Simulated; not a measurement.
Entries from a set of simulations; values are calculated unless marked as measured. Some values are withheld and marked by numbers in brackets.

```
! title: Collinear magnetic orders of Cr2CuO4
! method: PBE with U = 3.5 eV on Cr d and U = 6 eV on Cu d; plane-wave spin-polarised DFT, collinear, default PAW files, self-consistent single point (and 2 further levels or steps)
! program: unnamed code
! settings of one run: cutoff 420 eV, 6×6×6 k-mesh, Fermi-Dirac occupations, smearing width 0.1 eV, start orbitals atoms
! cost: 9 runs, 45 min in all on 4 threads of Arm Neoverse V2, shared host (the runs of this entry)
! notes: In doubt: warnings of the run leave room for a lower electronic state (in some of the runs), so energies may not be the lowest and differences between runs may mislead. Functional: PBE with U = 3.5 eV on Cr d and U = 6 eV on Cu d. The cell is a database entry; whether it is the phase that this substance takes at low temperature was not checked, so the results belong to this structure alone
! lowest state found: ferrimagnetic (initial ferri ++++−−)
! largest site moment in that state: [1]
! net moment a cell in that state: 10 μB
! next state: antiferromagnetic, 6.92 meV a magnetic atom higher
CELL_PARAMETERS angstrom
-3.01435 3.01435 3.89015
3.01435 -3.01435 3.89015
3.01435 3.01435 -3.89015
ATOMIC_POSITIONS crystal
Cr 0.87500 0.12500 0.75000
Cr 0.87500 0.62500 0.75000
Cr 0.37500 0.12500 0.25000
Cr 0.87500 0.12500 0.25000
Cu 0.50000 0.50000 0.00000
Cu 0.25000 0.75000 0.50000
O 0.66367 0.37874 0.28493
O 0.12874 0.34381 0.21507
O 0.09381 0.37874 0.71507
O 0.12874 0.91367 0.78493
O 0.08633 0.87126 0.21507
O 0.62126 0.33633 0.71507
O 0.65619 0.87126 0.78493
O 0.62126 0.90619 0.28493
```

Fill in the bracketed values.

[1] largest site moment in that state (Cr2CuO4): 2.44 μB. Of the runs that finished, the ferrimagnetic state from the start «ferri ++++−−» lies lowest, with moments up to 2.44 μB, 6.9 meV a magnetic atom below the next, an antiferromagnetic state.

[Logs and program files are shortened in this print: banners, set-up blocks, solver, clock and traceback lines can be left out without a mark of their own.]

[Logs are printed without paths, hosts, clocks, repeated set-up lines and the standing remarks that a program may print on its own settings, such as how far it seeks lower states.]

[Hosts, paths, dates, database ids (printed as entryN), source tags and the programs' standing remarks are cut or masked in the printed files.]

[Where a cell is said to come from a database of computed structures, the database is the Materials Project.]
